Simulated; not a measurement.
## Polarisability and absorbance of two-dimensional PtSe2

Aim: how much light one layer of PtSe2 absorbs, and at which energies.

Method: DFT, PBE, plane-wave PAW, default files, scalar-relativistic, independent-particle optical response without local fields.

## (1) Set-up

The cell holds 3 atoms: 1 Pt and 2 Se. Cell: a = 3.724 Å, b = 3.724 Å, c = 28.862 Å, α = 90.0°, β = 90.0°, γ = 120.0°. It derives from PtSe2. One layer cut from layered PtSe2. Vacuum lies along c. The height across the vacuum is the one that the program set for its solve, not the one typed.

## (2) Relaxation

The structure was built or cut out here, so it is relaxed before any spectrum is computed.

This step: DFT, PBE, plane-wave PAW, default files, scalar-relativistic, relaxation.

File input.yaml:

```yaml
crystal:
  lattice:
    - [3.724, 0.0, 0.0]
    - [-1.862, 3.2250786, 0.0]
    - [0.0, 0.0, 18.531]
  atoms:
    - { symbol: Pt, position: [0.33333333, 0.66666667, 0.5] }
    - { symbol: Se, position: [0.0, 0.0, 0.56829097] }
    - { symbol: Se, position: [0.66666667, 0.33333333, 0.43170903] }
  periodic: [true, true, false]
kpoints:
  mp_grid: { grid: [8, 8, 1] }
scf:
  occupations: { method: fermi_dirac, width: 0.05 }
hamiltonian:
  xc: pbe
  pseudopotentials: { kind: paw }
output:
  forces: true
  stress: true
relax:
  f_tol: 0.02
  max_steps: 50
  cell: {}
```

Run with:

```console
dft run input.yaml --threads 4 --pin off --max-ram 8192MiB --backend cpu --events-out ev --progress --plain --runs-dir out
```

Numbers of over 12 decimals in the logs are rounded to 6 here.

The program printed:

```text
Warning: crystal.periodic: the lattice vector that does not repeat stood 0.000° off the slab's normal, 18.531 Å along it as the deck builds it. The run solves the slab on a vector along the normal, 28.862 Å long, with every atom where it was (on the deck's vector they left 16.00 Å outside them, and the widest stretch free of ions among them is 1.27 Å). A fractional position that the run reports is one of the run's ce [...]
crystal.periodic: the lattice vector that does not repeat stood 0.000° off the slab's normal, 18.531 Å along it as the deck builds it. The run solves the slab on a vector along the normal, 28.862 Å long, with every atom where it was (on the deck's vector they left 16.00 Å outside them, and the widest stretch free of ions among them is 1.27 Å). A fractional position that the run reports is one of the run's cell, which [...]
Engine: dft, aarch64-unknown-linux-gnu
Pseudopotentials: kind: paw
Pseudopotential: Pt, paw, valence charge 18, recommended cutoff 420 eV (normal), Pt.paw
Pseudopotential: Se, paw, valence charge 16, recommended cutoff 420 eV (normal), Se.paw
Functional definition: PBE
  parameter kappa = 0.804
  parameter beta = 0.066725
  exchange = pbe_x(kappa = kappa, mu = beta*pi^2/3)
  correlation = pbe_c(beta = beta)
Crystal: 3 atoms, lattice volume = 346.638 Å³
Basis set: ecut = 420 eV, 6817 PW (Γ), exchange–correlation on 50×50×400 points (8 copies of the dense FFT grid, shifted against one another)
Bands: 30, of which v1, the nominal top of the filled ones, is band 25 counted from 1 (24 counted from 0)
Symmetry: 12 space group operations
Space group: P-3m1 (ITA 164), of the structure as read, at distance tolerance 7.0e-5 Å
k-points: 10 of 64
Non-local potential: Pt, projectors of the file, l = 0: 3, l = 1: 2, l = 2: 2, l = 3: 1
Non-local potential: Se, projectors of the file, l = 0: 2, l = 1: 2, l = 2: 3, l = 3: 1
PAW form: soft (Blöchl's): semilocal exchange-correlation on the pseudo side does not see the compensation charge
PAW one-centre angular grid: Pt, 590 points (default); XC on 64 Gauss nodes
PAW one-centre angular grid: Se, 590 points (default); XC on 64 Gauss nodes
Initial density: superposition of atomic densities (neutral atoms: chi_scale 0, normalization atom), corrected by the library's trained network
Initial wavefunctions: pseudopotential atomic-orbital guess
Functional: x = pbe(κ = 0.804, μ = 0.219515), c = pbe(β = 0.066725)
SCF iter   1: F=—  HF=-23462.327695 eV  |F-HF|=—  |Δ(HF+E_count)|=         —  Δρ=1.41e-3  dr2=7.12e-3  ethr=1.77e-3  ⟨swp⟩=12.9  Hψ=1886  notcnv=0
preconditioner: auto → Resta (q_TF=auto, 1.976 Å⁻¹)  ε∞=2.0  [insulator: Δε(μ)=1.452 eV  Ē_g=9.518 eV  σ=0.050 eV  W_gap=1.00  n_scr=36 (ndim 8)  ℏωp=9.4 eV  f_vac=0.788  D(μ)=0.00/eV (n_scr^D=0)  ε∞_Penn≈2.0  vacuum switching on, ρ_ref=6.6e-3 e/Å³]
SCF iter   2: F=—  HF=-23462.321344 eV  |F-HF|=—  |Δ(HF+E_count)|=   6.35e-3  Δρ=9.64e-4  dr2=5.75e-3  ethr=1.42e-5  ⟨swp⟩=3.9  Hψ=890  notcnv=0  defer=4
SCF iter   3: F=—  HF=-23462.320508 eV  |F-HF|=—  |Δ(HF+E_count)|=   8.36e-4  Δρ=4.18e-4  dr2=4.03e-4  ethr=1.15e-5  ⟨swp⟩=2.7  Hψ=400  notcnv=0  defer=4
SCF iter   4: F=—  HF=-23462.320664 eV  |F-HF|=—  |Δ(HF+E_count)|=   1.56e-4  Δρ=8.59e-5  dr2=1.97e-5  ethr=8.05e-7  ⟨swp⟩=3.1  Hψ=551  notcnv=0  defer=4
SCF iter   5: F=—  HF=-23462.320648 eV  |F-HF|=—  |Δ(HF+E_count)|=   1.65e-5  Δρ=2.70e-5  dr2=1.35e-6  ethr=3.94e-8  ⟨swp⟩=3.5  Hψ=652  notcnv=0  defer=4
SCF iter   6: F=-23462.320650 eV  HF=-23462.320650 eV  |F-HF|=7.83e-8  |Δ(HF+E_count)|=   2.04e-6  Δρ=4.31e-6  dr2=7.87e-8  ethr=2.00e-10  ⟨swp⟩=5.3  Hψ=1742  notcnv=0
SCF 1 converged in 6 iterations: F = -23462.320650 eV  dr2 = 7.87e-8
  greatest PAW one-centre occupation: 1.000 electrons in one spin orbital (limit 2), on the Pt atom at site 0 (counted from 0), in its partial waves of l = 0
relax step   1: F+E_penalty+E_count = -23462.32064980 eV  Δ(F+E_penalty+E_count) = +0.000e0 eV  max|allowed force component| = 6.715e-1 eV/Å  Δτ_max = 0.0000 Å  P = +2.511 N/m  Ω = 346.638 Å³  fix = [c, alpha, beta]  reactions: c +0.000 N/m  (6 SCF iters, dr2 threshold 1.00e-7 eV, accepted)
Crystal: 3 atoms, lattice volume = 348.454 Å³
Basis set: ecut = 420 eV, 6853 PW (Γ), exchange–correlation on 50×50×400 points (8 copies of the dense FFT grid, shifted against one another)
Initial density: handed on by an earlier stage of this run
Initial wavefunctions: those handed on with the density
iter 1 solved again at ethr=3.07e-5 eV; its pass at ethr=3.10e-3 eV (dr2=1.53e-2 eV) is discarded
SCF iter   1: F=—  HF=-23462.332779 eV  |F-HF|=—  |Δ(HF+E_count)|=         —  Δρ=2.92e-3  dr2=1.92e-2  ethr=3.07e-5  ⟨swp⟩=3.0  Hψ=1780  notcnv=0
eigensolver tolerance schedule calibrated: the retry pair's looser diagonalisation under-reported the residual by θ = 0.20 (0.10/decade); ethr = c·dr2/N_el runs at the constant in force after the calibration composes with the one it found (an armed cap, an earlier calibration), c = 9.7e-2
preconditioner: auto → Resta (q_TF=auto, 1.974 Å⁻¹)  ε∞=2.0  [insulator: Δε(μ)=1.272 eV  Ē_g=9.143 eV  σ=0.050 eV  W_gap=1.00  n_scr=36 (ndim 8)  ℏωp=9.3 eV  f_vac=0.780  D(μ)=0.00/eV (n_scr^D=0)  ε∞_Penn≈2.0  vacuum switching on, ρ_ref=6.1e-3 e/Å³]
SCF iter   2: F=—  HF=-23462.330676 eV  |F-HF|=—  |Δ(HF+E_count)|=   2.10e-3  Δρ=1.67e-3  dr2=8.07e-3  ethr=3.07e-5  ⟨swp⟩=3.8  Hψ=665  notcnv=0
SCF iter   3: F=—  HF=-23462.330614 eV  |F-HF|=—  |Δ(HF+E_count)|=   6.16e-5  Δρ=1.03e-3  dr2=4.83e-3  ethr=1.57e-5  ⟨swp⟩=2.7  Hψ=455  notcnv=0
SCF iter   4: F=—  HF=-23462.330023 eV  |F-HF|=—  |Δ(HF+E_count)|=   5.92e-4  Δρ=1.99e-4  dr2=1.15e-4  ethr=9.40e-6  ⟨swp⟩=3.1  Hψ=477  notcnv=0
SCF iter   5: F=—  HF=-23462.329994 eV  |F-HF|=—  |Δ(HF+E_count)|=   2.81e-5  Δρ=5.60e-5  dr2=1.13e-5  ethr=2.24e-7  ⟨swp⟩=3.4  Hψ=518  notcnv=0
SCF iter   6: F=—  HF=-23462.329997 eV  |F-HF|=—  |Δ(HF+E_count)|=   2.05e-6  Δρ=1.20e-5  dr2=9.02e-7  ethr=2.20e-8  ⟨swp⟩=3.0  Hψ=508  notcnv=0
SCF iter   7: F=-23462.329997 eV  HF=-23462.329997 eV  |F-HF|=2.09e-8  |Δ(HF+E_count)|=   2.40e-7  Δρ=4.70e-6  dr2=1.07e-7  ethr=5.83e-10  ⟨swp⟩=7.0  Hψ=1351  notcnv=0
SCF 2 converged in 7 iterations: F = -23462.329997 eV  dr2 = 1.07e-7
relax step   2: F+E_penalty+E_count = -23462.32999678 eV  Δ(F+E_penalty+E_count) = -9.347e-3 eV  max|allowed force component| = 5.606e-1 eV/Å  Δτ_max = 0.1024 Å  P = -1.159 N/m  Ω = 348.454 Å³  energy of the carried Pulay correction = -6.654e-5 eV  fix = [c, alpha, beta]  reactions: c -0.000 N/m  (7 SCF iters, dr2 threshold 3.00e-7 eV, accepted)
Crystal: 3 atoms, lattice volume = 350.493 Å³
Basis set: ecut = 420 eV, 6901 PW (Γ), exchange–correlation on 50×50×400 points (8 copies of the dense FFT grid, shifted against one another)
iter 1 solved again at ethr=9.54e-6 eV; its pass at ethr=3.10e-3 eV (dr2=4.77e-3 eV) is discarded
SCF iter   1: F=—  HF=-23462.360929 eV  |F-HF|=—  |Δ(HF+E_count)|=         —  Δρ=1.56e-3  dr2=4.19e-3  ethr=9.54e-6  ⟨swp⟩=3.7  Hψ=1870  notcnv=0
preconditioner: auto → Resta (q_TF=auto, 1.972 Å⁻¹)  ε∞=2.0  [insulator: Δε(μ)=1.397 eV  Ē_g=9.273 eV  σ=0.050 eV  W_gap=1.00  n_scr=36 (ndim 8)  ℏωp=9.3 eV  f_vac=0.785  D(μ)=0.00/eV (n_scr^D=0)  ε∞_Penn≈2.0  vacuum switching on, ρ_ref=6.2e-3 e/Å³]
SCF iter   2: F=—  HF=-23462.360311 eV  |F-HF|=—  |Δ(HF+E_count)|=   6.18e-4  Δρ=7.82e-4  dr2=9.95e-4  ethr=8.38e-6  ⟨swp⟩=2.2  Hψ=416  notcnv=0
SCF iter   3: F=—  HF=-23462.360513 eV  |F-HF|=—  |Δ(HF+E_count)|=   2.02e-4  Δρ=4.49e-4  dr2=1.31e-3  ethr=1.99e-6  ⟨swp⟩=3.0  Hψ=513  notcnv=0
SCF iter   4: F=—  HF=-23462.360295 eV  |F-HF|=—  |Δ(HF+E_count)|=   2.18e-4  Δρ=1.01e-4  dr2=3.67e-5  ethr=1.99e-6  ⟨swp⟩=2.7  Hψ=432  notcnv=0
SCF iter   5: F=—  HF=-23462.360261 eV  |F-HF|=—  |Δ(HF+E_count)|=   3.44e-5  Δρ=2.28e-5  dr2=1.50e-6  ethr=7.35e-8  ⟨swp⟩=3.4  Hψ=537  notcnv=0
SCF iter   6: F=-23462.360261 eV  HF=-23462.360262 eV  |F-HF|=9.73e-8  |Δ(HF+E_count)|=   7.46e-7  Δρ=5.56e-6  dr2=2.20e-7  ethr=6.00e-10  ⟨swp⟩=7.6  Hψ=1388  notcnv=0
SCF 3 converged in 6 iterations: F = -23462.360261 eV  dr2 = 2.20e-7
relax step   3: F+E_penalty+E_count = -23462.36026145 eV  Δ(F+E_penalty+E_count) = -3.026e-2 eV  max|allowed force component| = 3.165e-2 eV/Å  Δτ_max = 0.0550 Å  P = -0.010 N/m  Ω = 350.493 Å³  energy of the carried Pulay correction = -1.408e-4 eV  fix = [c, alpha, beta]  reactions: c -0.000 N/m  (6 SCF iters, dr2 threshold 3.00e-7 eV, accepted)
[...]
relax step   4: F+E_penalty+E_count = -23462.36037970 eV  Δ(F+E_penalty+E_count) = -1.183e-4 eV  max|allowed force component| = 1.842e-3 eV/Å  Δτ_max = 0.0043 Å  P = +0.024 N/m  Ω = 350.927 Å³  energy of the carried Pulay correction = -1.566e-4 eV  fix = [c, alpha, beta]  reactions: c +0.000 N/m  (5 SCF iters, dr2 threshold 6.26e-8 eV, accepted)
Basis set: ecut = 420 eV, 6901 PW (Γ), exchange–correlation on 54×54×400 points (8 copies of the dense FFT grid, shifted against one another)
Initial wavefunctions: pseudopotential atomic-orbital guess (no wavefunctions were taken with the density)
iter 1 solved again at ethr=5.10e-7 eV; its pass at ethr=3.10e-3 eV (dr2=2.55e-4 eV) is discarded
SCF iter   1: F=—  HF=-23462.354041 eV  |F-HF|=—  |Δ(HF+E_count)|=         —  Δρ=1.65e-4  dr2=2.66e-6  ethr=5.10e-7  ⟨swp⟩=6.0  Hψ=2978  notcnv=0
preconditioner: auto → Resta (q_TF=auto, 1.972 Å⁻¹)  ε∞=2.0  [insulator: Δε(μ)=1.405 eV  Ē_g=9.258 eV  σ=0.050 eV  W_gap=1.00  n_scr=36 (ndim 8)  ℏωp=9.3 eV  f_vac=0.785  D(μ)=0.00/eV (n_scr^D=0)  ε∞_Penn≈2.0  vacuum switching on, ρ_ref=6.2e-3 e/Å³]
SCF iter   2: F=—  HF=-23462.358054 eV  |F-HF|=—  |Δ(HF+E_count)|=   4.01e-3  Δρ=8.26e-5  dr2=5.64e-7  ethr=5.32e-9  ⟨swp⟩=4.2  Hψ=805  notcnv=0
SCF iter   3: F=—  HF=-23462.360254 eV  |F-HF|=—  |Δ(HF+E_count)|=   2.20e-3  Δρ=1.81e-5  dr2=9.76e-8  ethr=1.13e-9  ⟨swp⟩=4.2  Hψ=651  notcnv=0
SCF iter   4: F=—  HF=-23462.360488 eV  |F-HF|=—  |Δ(HF+E_count)|=   2.33e-4  Δρ=5.92e-6  dr2=1.15e-7  ethr=1.95e-10  ⟨swp⟩=4.4  Hψ=703  notcnv=0
SCF iter   5: F=—  HF=-23462.360512 eV  |F-HF|=—  |Δ(HF+E_count)|=   2.44e-5  Δρ=1.85e-6  dr2=2.85e-9  ethr=1.95e-10  ⟨swp⟩=2.7  Hψ=412  notcnv=0
SCF iter   6: F=—  HF=-23462.360520 eV  |F-HF|=—  |Δ(HF+E_count)|=   7.39e-6  Δρ=7.22e-7  dr2=7.50e-10  ethr=5.71e-12  ⟨swp⟩=3.9  Hψ=639  notcnv=0
SCF iter   7: F=-23462.360522 eV  HF=-23462.360522 eV  |F-HF|=2.09e-7  |Δ(HF+E_count)|=   2.15e-6  Δρ=1.24e-7  dr2=1.21e-11  ethr=1.00e-12  ⟨swp⟩=8.8  Hψ=2179  notcnv=0
SCF 5 converged in 7 iterations: F = -23462.360522 eV  dr2 = 1.21e-11
relax step   5: F+E_penalty+E_count = -23462.36052204 eV  Δ(F+E_penalty+E_count) = -1.423e-4 eV  max|allowed force component| = 1.762e-3 eV/Å  Δτ_max = 0.0000 Å  P = +0.023 N/m  Ω = 350.927 Å³  fix = [c, alpha, beta]  reactions: c +0.000 N/m  stress off target by 2.29e-2 N/m on what of the cell is left free  SCF on the basis re-selected at this cell (its energy is not comparable with the rows above)  (7 SCF iters)
basis re-selected at this cell: Δ(F+E_penalty+E_count) = -1.423e-4 eV, ΔP = -0.001 N/m vs the last step (what re-selecting the basis moved, of the pressure what is left beyond the Pulay correction that the steps carried, after the strain that the cell walked since its last selection, with what the two solves' SCF thresholds leave and, on support functions, any second-order correction that the steps lacked; it is no measure of the basis error at this ecutwfc). The dense FFT grid was sized anew with the basis: this SCF ran on 27×27×200 points, the steps before it on 25×25×200, so part of this shift can come from that change (see relax.cell in the input reference). [rest of the remark cut]
SCF converged after 7 iterations
Free energy (F): -23462.360522 eV
Harris-Foulkes:  -23462.360522 eV  (|F-HF|=2.09e-7)
Internal energy: -23462.360522 eV  (E = F + TS)
E sigma→0 (E₀):  -23462.360522 eV
Entropy (-TS):   -0.000000 eV (-0.000 meV/atom)
Fermi energy:    -5.010881 eV
--- Per-component energies (eV) ---
  E_band       = -1846.477088
  E_kinetic    = 872.337139
  E_local      = -116370.146751  (includes V_loc(G=0)·N_el)
  E_nonlocal   = -990.867626
  E_hartree    = 57496.670939
  E_xc         = -469.378293
  E_vxc        = -498.071605  (∫ρ·V_xc dr)
  E_paw        = -13277.742388  (= ΣΔE_a)
  E_vpaw       = 146.931460  (= ΣTr[D̂ρ^β])
  E_aug_tail   = -0.001005  (compensation charges beyond the density's cutoff)
  E_ewald      = 49276.767463
  E_smearing   = -0.000000  (= −TS)
  E_closure    = 0.000000  (closes the sum)
  Σ components = -23462.360522   (vs F -23462.360522, Δ=0.00e0)
--- Forces (eV/Å), atoms counted from 1 ---
  atom   1  Pt     0.00000000     0.00000000     0.00000000
  atom   2  Se     0.00000000     0.00000000     0.00176225
  atom   3  Se    -0.00000000    -0.00000000    -0.00176225
  max |Σ_I F_I| component: 2.31e-18 eV/Å
--- 2D stress c σ (N/m, compression-positive) ---
        0.022877      -0.000000       0.000000
       -0.000000       0.022877       0.000000
        0.000000       0.000000       0.000000
  P = ½ c Tr σ = 0.0229 N/m
--- Relaxed structure (4 steps of the walk, 4 accepted, 1 SCFs on fresh bases) ---
  F+E_penalty+E_count = -23462.36052204 eV   max|allowed force component| = 1.762e-3 eV/Å   (the final SCF, on the basis selected at the relaxed cell)
  cell:  # Å, volume = 350.9274 Å³
    - [3.746969, 0.0, 0]
    - [-1.873485, 3.244970, 0]
    - [0, 0, 28.86199986028]
  atoms:
    - { symbol: Pt, position: [0.333333, 0.666667, 0.321028] }
    - { symbol: Se, position: [0, 0, 0.366370] }
    - { symbol: Se, position: [0.666667, 0.333333, 0.275685] }
```

The job ended after 7.3 s (4 threads of Arm Neoverse V2, shared host; peak memory 0.68 GiB; 25 s of CPU time).

With the open boundary the program solves in a cell lengthened to 28.9 Å along the normal; volumes below are of that cell.

Step by step:

```csv
step,energy less that of the first step (eV),largest force component (eV/Å),volume (Å³)
1,0.0000,0.6715,346.64
2,-0.0093,0.5606,348.45
3,-0.0396,0.0316,350.49
4,-0.0397,0.0018,350.93
5*,-0.0399,0.0018,350.93
```

Relaxation steps marked * repeat the geometry before them on a plane-wave basis chosen anew for their cell, so energy and pressure can jump there.

Forces are held to the 12 operations that the run works with; a distortion that breaks them can't arise in this run.

```csv
cell as run,before,after,change
a (Å),3.724,3.747,+0.6 %
b (Å),3.724,3.747,+0.6 %
```

The atoms that moved most (Å, along periodic axes as changes of fractional coordinates times the final cell, across vacuum about the mean position):

| atom | dx | dy | dz | length |
| --- | --- | --- | --- | --- |
| Se2 | 0.000 | 0.000 | 0.043 | 0.043 |
| Se3 | 0.000 | 0.000 | -0.043 | 0.043 |

Final coordinates:

```xyz
3
Lattice="3.7470 0.0000 0.0000 -1.8735 3.2450 0.0000 0.0000 0.0000 28.8620" Properties=species:S:1:pos:R:3
Pt    0.0000    2.1633    9.2655
Se    0.0000    0.0000   10.5742
Se    1.8735    1.0817    7.9568
```

The relaxation ends with a largest force component of 0.0018 eV/Å.

## (3) Ground state and bands

First the ground state: is it a metal or has it a gap?

This step: DFT, PBE, plane-wave PAW, default files, scalar-relativistic, ground state.

The cell differs from the one that the last finished run ended in (c 28.862 → 17.620 Å).

File input.yaml:

```yaml
crystal:
  lattice:
    - [3.7469690896, 0.0, 0.0]
    - [-1.8734845448, 3.2449704188, 0.0]
    - [0.0, 0.0, 17.62]
  atoms:
    - { symbol: Pt, position: [0.3333333333, 0.6666666667, 0.5] }
    - { symbol: Se, position: [0.0, 0.0, 0.5742718256] }
    - { symbol: Se, position: [0.6666666667, 0.3333333333, 0.4257281744] }
kpoints:
  mp_grid: { grid: [8, 8, 1] }
  band_path:
    path:
      - [0.0, 0.0, 0.0]
      - [0.5, 0.0, 0.0]
      - [0.33333333, 0.33333333, 0.0]
      - [0.0, 0.0, 0.0]
    npoints: 20
scf:
  occupations: { method: fermi_dirac, width: 0.05 }
  n_extra_bands: 7
hamiltonian:
  xc: pbe
  pseudopotentials: { kind: paw }
output:
  forces: true
  stress: true
  populations: true
  write_bands: true
```

The program printed:

```text
[...]
Crystal: 3 atoms, lattice volume = 214.238 Å³
Basis set: ecut = 420 eV, 4175 PW (Γ), exchange–correlation on 54×54×240 points (8 copies of the dense FFT grid, shifted against one another)
Bands: 32, of which v1, the nominal top of the filled ones, is band 25 counted from 1 (24 counted from 0)
Symmetry: 12 space group operations
[...]
k-points: 10 of 64
[...]
SCF iter   1: F=—  HF=-23462.361024 eV  |F-HF|=—  |Δ(HF+E_count)|=         —  Δρ=1.67e-3  dr2=6.40e-3  ethr=1.77e-3  ⟨swp⟩=8.0  Hψ=1479  notcnv=0  defer=3
[...]
SCF iter   7: F=-23462.360524 eV  HF=-23462.360524 eV  |F-HF|=4.39e-9  |Δ(HF+E_count)|=   4.16e-8  Δρ=1.77e-6  dr2=9.53e-9  ethr=2.00e-10  ⟨swp⟩=12.5  Hψ=1494  notcnv=0
SCF 1 converged in 7 iterations: F = -23462.360524 eV  dr2 = 9.53e-9
[...]
NSCF: frozen V_eff on 61 k-points
SCF converged after 7 iterations
Free energy (F): -23462.360524 eV
[...]
Internal energy: -23462.360524 eV  (E = F + TS)
E sigma→0 (E₀):  -23462.360524 eV
Entropy (-TS):   -0.000000 eV (-0.000 meV/atom)
Fermi energy:    0.064966 eV
[...]
--- Forces (eV/Å), atoms counted from 1 ---
  atom   1  Pt     0.00000000     0.00000000     0.00000000
  atom   2  Se     0.00000000    -0.00000000     0.00175477
  atom   3  Se     0.00000000     0.00000000    -0.00175477
  max |Σ_I F_I| component: 0.00e0 eV/Å
--- Stress (GPa, compression-positive) ---
        0.013008       0.000000      -0.000000
        0.000000       0.013008      -0.000000
       -0.000000      -0.000000       0.003511
  P = ⅓ Tr σ = 0.0098 GPa (0.098 kbar)
--- Band table (eV; the first three rows and the last of 10) ---
  k-point 0: bands = [... 21 lower, -1.8379, -1.2027, -0.6529, -0.6529, 2.3041, 2.3041, 3.8649, 4.6686, ... 3 higher]
  k-point 1: bands = [... 21 lower, -2.3296, -0.9433, -0.7353, -0.6683, 1.4029, 2.0917, 4.3850, 4.9429, ... 3 higher]
  k-point 2: bands = [... 21 lower, -2.8046, -1.2146, -1.0037, -0.8379, 0.7535, 1.9096, 4.8731, 5.3001, ... 3 higher]
  k-point 9: bands = [... 21 lower, -3.0471, -2.8177, -1.7207, -1.4834, 1.0760, 1.3879, 5.3186, 7.2504, ... 3 higher]
--- Löwdin populations: 3 sites ---
  site symbol       q [e]
     0     Pt     17.4466
     1     Se     16.1761
     2     Se     16.1761
  spilling = 0.004026 (of n_electrons = 50.000000)
```

The job ended after 2.8 s (4 threads; peak memory 0.58 GiB).

This step gave:

```
free energy                  : -23462.3605 eV
Fermi energy                 : 0.06497 eV
gap by band count            : 1.406 eV
electrons                    : 50
symmetry operations          : 12
gap on the path              : 1.384 eV
least direct gap on the path : 1.517 eV
```

There is a gap, 1.38 eV on the path, so no carriers' term is needed.

Electronic bands along the path, in eV, zero at the Fermi level; v1 is the highest filled band, c1 the lowest empty one:

```
  point     v4     v3     v2     v1    c1    c2    c3    c4
      Γ  -1.90  -1.27  -0.72  -0.72  2.24  2.24  3.80  4.60
halfway  -2.87  -1.28  -1.07  -0.90  0.69  1.84  4.81  5.24
      M  -2.95  -2.62  -2.50  -2.06  1.67  2.00  4.01  5.51
halfway  -3.01  -2.93  -1.88  -1.65  1.25  1.52  4.76  6.59
      K  -3.17  -2.88  -1.65  -1.65  1.10  1.10  5.39  7.46
halfway  -2.90  -1.55  -1.39  -0.73  1.08  1.12  5.49  5.58
      Γ  -1.90  -1.27  -0.72  -0.72  2.24  2.24  3.80  4.60
```

(Part 1 of 2 ends here.)

[Logs are printed without paths, hosts, clocks, repeated set-up lines and the standing remarks that a program may print on its own settings, such as how far it seeks lower states.]

[Hosts, paths, dates, database ids (printed as entryN), source tags and the programs' standing remarks are cut or masked in the printed files.]
